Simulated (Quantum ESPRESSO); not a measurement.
Computed results, one entry a study.

```cif
data_p
_symmetry_space_group_name_H-M 'P 1'
_symmetry_Int_Tables_number 1
_cell_length_a 4.2917
_cell_length_b 3.2501
_cell_length_c 17.1308
_cell_angle_alpha 90.000
_cell_angle_beta 90.000
_cell_angle_gamma 90.000
_cell_volume 238.95
loop_
_atom_site_label
_atom_site_type_symbol
_atom_site_fract_x
_atom_site_fract_y
_atom_site_fract_z
_atom_site_occupancy
P1 P 0.42312 0.00000 0.56210 1
P2 P 0.07688 0.50000 0.56210 1
P3 P 0.92312 0.50000 0.43790 1
P4 P 0.57688 0.00000 0.43790 1
_calc_subject 'Bands by layer and vacuum level of monolayer P, strain -2 %'
_calc_method 'DFT, PBEsol, plane waves, ultrasoft GBRV pseudopotentials, scalar-relativistic'
_calc_program 'Quantum ESPRESSO 7.5'
_calc_settings_of_one_run 'cutoff 544.2 eV, 6×8×1 k-mesh, fd occupations, smearing width 0.02 eV, gbrv-pbesol-1.5, 18 bands, photon energies (21.2, 40.8, 60, 1486.7, 9251.7) eV, gaussian fwhm 0.6 eV, lorentzian fwhm at zero 0.05 eV, lorentzian slope 0.05 eV per eV, sample temperature 20 K, light unpolarised, analyser angle 90 deg from the beam (unpolarised) or the polarisation (linear), emission gaussian fwhm 0.5 eV, emission angle 60 deg from the normal, DOS method Gaussian'
_calc_notes 'The affinity uses the Kohn–Sham gap, which is too small, so the true affinity is lower and the true ionisation potential usually higher.'
_calc_ionisation_potential '4.80 eV'
_calc_electron_affinity_kohn_sham '4.33 eV'
```

Wall times in the study that this comes from, which may hold more runs than are used here (P, 4 atoms, cutoff 544.2 eV), on shared hosts:

| program | run | level | k-mesh | hardware | wall time |
| --- | --- | --- | --- | --- | --- |
| Quantum ESPRESSO's pw.x | relaxation of atoms | PBEsol+D3(BJ) | 6×6×1 | 4 MPI ranks of AMD EPYC 9R14 (Zen 4) | 33 s |
| Quantum ESPRESSO's pw.x | SCF | PBEsol | 6×8×1 | 4 MPI ranks of AMD EPYC 9R14 (Zen 4) | 13 s |
| Quantum ESPRESSO's pp.x and average.x | post-processing | PBEsol | 6×8×1 | 1 thread of AMD EPYC 9R14 (Zen 4) | 2.8 s |
| Quantum ESPRESSO's projwfc.x | projections | PBEsol | 6×8×1 | 4 MPI ranks of AMD EPYC 9R14 (Zen 4) | 1.4 s |
| Quantum ESPRESSO's pw.x | bands at fixed density | PBEsol | – | 4 MPI ranks of AMD EPYC 9R14 (Zen 4) | 28 s |
| Quantum ESPRESSO's pw.x | SCF | PBEsol | 8×8×6 | 4 MPI ranks of Arm Neoverse V2 | 17 s |

Each time is that of one step. Some steps read the files of earlier runs, which need not all be listed here.

[Logs are printed without paths, hosts, clocks, repeated set-up lines and the standing remarks that a program may print on its own settings, such as how far it seeks lower states.]

[Hosts, paths, dates, database ids (printed as entryN), source tags and the programs' standing remarks are cut or masked in the printed files.]

[Maps of the electrostatic potential energy from the unnamed code leave out the sawtooth potential of an applied field or a dipole correction, so their vacuum need not be flat; work functions include it.]
